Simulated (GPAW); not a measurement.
**Li: optical spectrum from first principles**

Aim: the dielectric function of Li, and the optical constants that follow from it.

Method: DFT, PBE, plane-wave PAW (GPAW data sets), scalar-relativistic, RPA, optical limit, in GPAW 26.7.0.

This is a report of a sequence of runs, with most program output left out.

### 1. The starting structure

Symmetry: Im-3m, No. 229, cubic system. Conventional cell: a = 3.509 Å, b = 3.509 Å, c = 3.509 Å, α = 90.00°, β = 90.00°, γ = 90.00°. Nearest to Li lie 8 Li at 3.04 Å.

As a file:

```cif
data_structure
_symmetry_space_group_name_H-M 'Im-3m'
_symmetry_Int_Tables_number 229
_cell_length_a 3.5093
_cell_length_b 3.5093
_cell_length_c 3.5093
_cell_angle_alpha 90.000
_cell_angle_beta 90.000
_cell_angle_gamma 90.000
_cell_volume 43.22
loop_
_atom_site_label
_atom_site_type_symbol
_atom_site_symmetry_multiplicity
_atom_site_Wyckoff_symbol
_atom_site_fract_x
_atom_site_fract_y
_atom_site_fract_z
_atom_site_occupancy
Li1 Li 2 a 0.00000 0.00000 0.00000 1
```

### 2. Ground state

First the ground state: is it a metal or has it a gap?

This step: DFT, PBE, plane-wave PAW (GPAW data sets), scalar-relativistic, ground state (GPAW 26.7.0).

The input, gs.py:

```python
from ase import Atoms
from ase.dft.bandgap import bandgap
from gpaw import GPAW, PW, FermiDirac

atoms = Atoms(['Li'],
              cell=[[-1.754650000000, 1.754650000000, 1.754650000000],
                    [1.754650000000, -1.754650000000, 1.754650000000],
                    [1.754650000000, 1.754650000000, -1.754650000000]],
              scaled_positions=[[0.000000000000, 0.000000000000, 0.000000000000]],
              pbc=[True, True, True])
atoms.calc = GPAW(mode=PW(500), xc='PBE', kpts={'size': (9, 9, 9), 'gamma': True},
                  occupations=FermiDirac(0.05), maxiter=150, txt='gs.txt')
print('energy (eV)', atoms.get_potential_energy())
print('Fermi level (eV)', atoms.calc.get_fermi_level())
print('valence electrons', atoms.calc.get_number_of_electrons())
print('gap (eV)', bandgap(atoms.calc, output=None)[0])
print('direct gap (eV)', bandgap(atoms.calc, direct=True, output=None)[0])
atoms.calc.write('gs.gpw')
```

The run is started by

```
OMP_NUM_THREADS=1 python gs.py
```

The job ended after 1.8 s (1 thread of Arm Neoverse V2, shared host; peak memory 0.12 GiB).

Numbers from this step:

* energy: -1.900 eV
* Fermi energy: 0.1640 eV
* electrons: 1

There are states at the Fermi level within the smearing, so the occupations stay smeared and the carriers get a Drude term.

### 3. Bands for the response

The response needs many more empty bands than the density does.

This step: DFT, PBE, plane-wave PAW (GPAW data sets), scalar-relativistic, bands at fixed density (GPAW 26.7.0).

The input, nscf.py:

```python
from ase.dft.bandgap import bandgap
from gpaw import GPAW, FermiDirac

calc = GPAW('gs.gpw').fixed_density(kpts={'size': (17, 17, 17), 'gamma': True}, nbands=26, convergence={'bands': 20},
                                    occupations=FermiDirac(0.05), txt='nscf.txt')
print('gap (eV)', bandgap(calc, output=None)[0])
print('direct gap (eV)', bandgap(calc, direct=True, output=None)[0])
print('top band over the Fermi level (eV)', min(calc.get_eigenvalues(kpt=k)[19] for k in range(len(calc.get_ibz_k_points()))) - calc.get_fermi_level())
calc.write('full.gpw', mode='all')
```

The run is started by

```
OMP_NUM_THREADS=1 python nscf.py
```

The job ended after 32 s (1 thread; peak memory 0.17 GiB).

### 4. Dielectric function, RPA

Transitions between filled and empty bands, summed over the zone, give the optical response, so mesh, band count and broadening shape it.

The induced potential is part of this response.

This step: DFT, PBE, plane-wave PAW (GPAW data sets), scalar-relativistic, RPA, optical limit (GPAW 26.7.0).

The input, df.py:

```python
from gpaw.response.df import DielectricFunction

df = DielectricFunction('full.gpw', frequencies={'type': 'nonlinear', 'domega0': 0.03, 'omega2': 8},
                        ecut=50,
                        eta=0.15,
                        nbands=20,
                        rate=0.05,
                        txt='df.txt')
for direction in ['x']:
    df.get_dielectric_function(xc='RPA', direction=direction, filename=f'df_{direction}.csv')
```

The run is started by

```
OMP_NUM_THREADS=1 python df.py
```

The job ended after 3.2 s (1 thread; peak memory 0.14 GiB).

This step gave:

```
centre of weight of the strongest loss peak in the window : 7.592 eV
```

Some rows of df_x.csv (energy; Re and Im without local fields; Re and Im with them):

```text
0.000000, 20314.527966, 0.000000, 20314.517268, 0.000000
0.429336, -263.172621, 62.464975, -263.183409, 62.464912
0.878195, -63.834227, 7.453837, -63.845309, 7.453700
1.347938, -26.441092, 2.075162, -26.452748, 2.074925
1.840057, -13.540668, 0.826309, -13.553330, 0.825914
2.356191, -7.652759, 0.410953, -7.667231, 0.410238
2.898142, -4.438799, 0.275812, -4.457005, 0.273956
3.467895, -2.298393, 0.512068, -2.326326, 0.499932
4.067647, -1.453000, 0.418232, -1.478749, 0.404872
4.699832, -1.503562, 0.643379, -1.501970, 0.632042
5.367152, -0.661794, 0.819815, -0.654755, 0.786671
6.072622, -0.351008, 0.321638, -0.358047, 0.306596
6.819608, -0.263263, 0.265453, -0.261219, 0.257258
7.611886, 0.044839, 0.355034, 0.055743, 0.335954
8.453705, 0.237139, 0.225177, 0.241307, 0.208695
9.349861, 0.305556, 0.152691, 0.311456, 0.146561
10.305790, 0.352357, 0.137091, 0.361805, 0.140972
11.327680, 0.449442, 0.144553, 0.463871, 0.151372
12.422601, 0.532047, 0.132306, 0.550374, 0.143315
13.598673, 0.597313, 0.079761, 0.603775, 0.091319
```

Sum at mesh points, not converged in k. Im ε, E ∥ x against photon energy; read off at these points:

photon energy (eV), Im ε, E ∥ x and a bar:
```
      0.5         40 ##############################
      1.0          5 ####
      1.5          2 #
      2.0          1 
      2.5          0 
      3.0          0 
      3.5          1 
      4.0          0 
      4.5          1 #
      5.0          0 
      5.5          1 #
      6.0          0 
      6.5          0 
      7.0          0 
      7.5          0 
      8.0          0 
      8.5          0 
      9.0          0 
      9.5          0 
     10.0          0 
     10.5          0 
     11.0          0 
     11.5          0 
     12.0          0 
     12.5          0 
     13.0          0 
     13.5          0
```

Values under 1 per cm are given as 1; sum at mesh points, not converged in k. Absorption coefficient, E ∥ x against photon energy:

```tsv
photon energy (eV)	absorption coefficient, E ∥ x (1/cm)
0.492	7.1e5
1.010	7.1e5
1.486	7.0e5
1.985	6.8e5
2.508	6.5e5
3.018	6.1e5
3.510	5.3e5
3.980	5.4e5
4.516	5.9e5
4.981	5.1e5
5.515	5.5e5
6.021	4.1e5
6.494	4.2e5
6.985	3.2e5
7.496	2.7e5
8.026	2.3e5
8.516	1.8e5
9.023	1.9e5
9.483	1.1e5
10.026	1.7e5
10.519	74610
11.029	1.3e5
11.479	85853
12.023	1.1e5
12.504	1.1e5
13.000	93672
13.512	89703
```

Sum at mesh points, not converged in k. The Im ε, E ∥ x by photon energy; read off at these points:

```tsv
photon energy (eV)	without local fields	with local fields
0.5	40.0	40.0
1.0	5.07	5.06
1.5	1.51	1.51
2.0	0.649	0.649
2.5	0.354	0.353
3.0	0.276	0.273
3.5	0.589	0.574
4.0	0.397	0.386
4.5	1.28	1.25
5.0	0.489	0.472
5.5	0.791	0.771
6.0	0.280	0.268
6.5	0.477	0.457
7.0	0.230	0.219
7.5	0.333	0.312
8.0	0.254	0.242
8.5	0.244	0.226
9.0	0.222	0.217
9.5	0.144	0.135
10.0	0.231	0.221
10.5	0.0981	0.0949
11.0	0.172	0.164
11.5	0.0990	0.101
12.0	0.140	0.132
12.5	0.113	0.124
13.0	0.112	0.113
13.5	0.0918	0.103
```

The reflectivity at normal incidence, E ∥ x has structure finer than the step of the table below, so its rows give means over 0.5 eV, whole bins alone (the curve runs from 0.305 to 14.0 eV). Peaks (eV: height): 3.94: 81.8, 4.79: 70.0, 5.87: 66.5, 6.82: 49.7.

Sum at mesh points, not converged in k. Table of reflectivity at normal incidence, E ∥ x by photon energy; means over each step:

```tsv
photon energy (eV)	reflectivity at normal incidence, E ∥ x (%)
1.0	97.2
1.5	97.1
2.0	96.9
2.5	96.4
3.0	94.6
3.5	80.2
4.0	75.2
4.5	53.4
5.0	60.6
5.5	48.7
6.0	56.2
6.5	39.7
7.0	40.8
7.5	21.5
8.0	20.2
8.5	12.0
9.0	10.9
9.5	6.43
10.0	5.48
10.5	4.45
11.0	3.08
11.5	3.08
12.0	1.98
12.5	2.21
13.0	1.56
13.5	1.60
```

The loss function −Im 1/ε at q → 0, E ∥ x has structure finer than the step of the table below, so its rows give means over 0.5 eV, whole bins alone (the curve runs from 0.305 to 14.0 eV). Peaks (eV: height): 7.15: 4.42, 7.91: 3.68.

Sum at mesh points, not converged in k. The loss function −Im 1/ε at q → 0, E ∥ x by energy loss; means over each step:

```tsv
energy loss (eV)	loss function −Im 1/ε at q → 0, E ∥ x
1.0	0.00209
1.5	0.00339
2.0	0.00515
2.5	0.00820
3.0	0.0178
3.5	0.100
4.0	0.185
4.5	0.375
5.0	0.478
5.5	0.630
6.0	1.04
6.5	1.59
7.0	3.21
7.5	3.20
8.0	3.49
8.5	2.28
9.0	2.00
9.5	1.00
10.0	1.05
10.5	0.596
11.0	0.579
11.5	0.439
12.0	0.360
12.5	0.365
13.0	0.266
13.5	0.254
```

At chosen wavelengths:

```tsv
wavelength (nm)	n	k	R (%)	1/α
1064	0.27	5.992	97.1	14 nm
633	0.10	3.435	96.9	15 nm
450	0.06	2.268	95.9	16 nm
365	0.12	1.603	87.3	18 nm
308	0.15	1.275	79.4	19 nm
248	0.24	0.992	62.2	20 nm
193	0.35	0.620	36.2	25 nm
```

A polished face would reflect 97 % of daylight and look near white (CIE x = 0.313, y = 0.330 under D65).

### 5. What came out

| Property | Result |
| --- | --- |
| centre of weight of the strongest loss peak in the window, first axis | 7.59 eV |

In words: At this level (PBE, RPA) Li is a metal. The mesh is too coarse to trust the carriers' weight, the reflectivity or the colour to better than tens of per cent. A polished face would reflect 97 % of daylight and look near white (CIE x = 0.313, y = 0.330 under D65). The carriers' damping of 0.05 eV is typed, not computed; it shapes the response at the lowest energies. GPAW's carrier term has the form −ωp²/(ω + i·rate)², which damps like twice the rate and fails at low energy, so the curves leave the lowest energies out. The sum runs over mesh points 0.15 Å⁻¹ apart with no interpolation, so peaks are partly noise of the mesh, and the Drude plasma energy, a sum over the Fermi surface, isn't converged.

[Machine, clock and banner lines and Python warnings are left out of the logs.]

[Logs are printed without paths, hosts, clocks, repeated set-up lines and the standing remarks that a program may print on its own settings, such as how far it seeks lower states.]

[Hosts, paths, dates, database ids (printed as entryN), source tags and the programs' standing remarks are cut or masked in the printed files.]
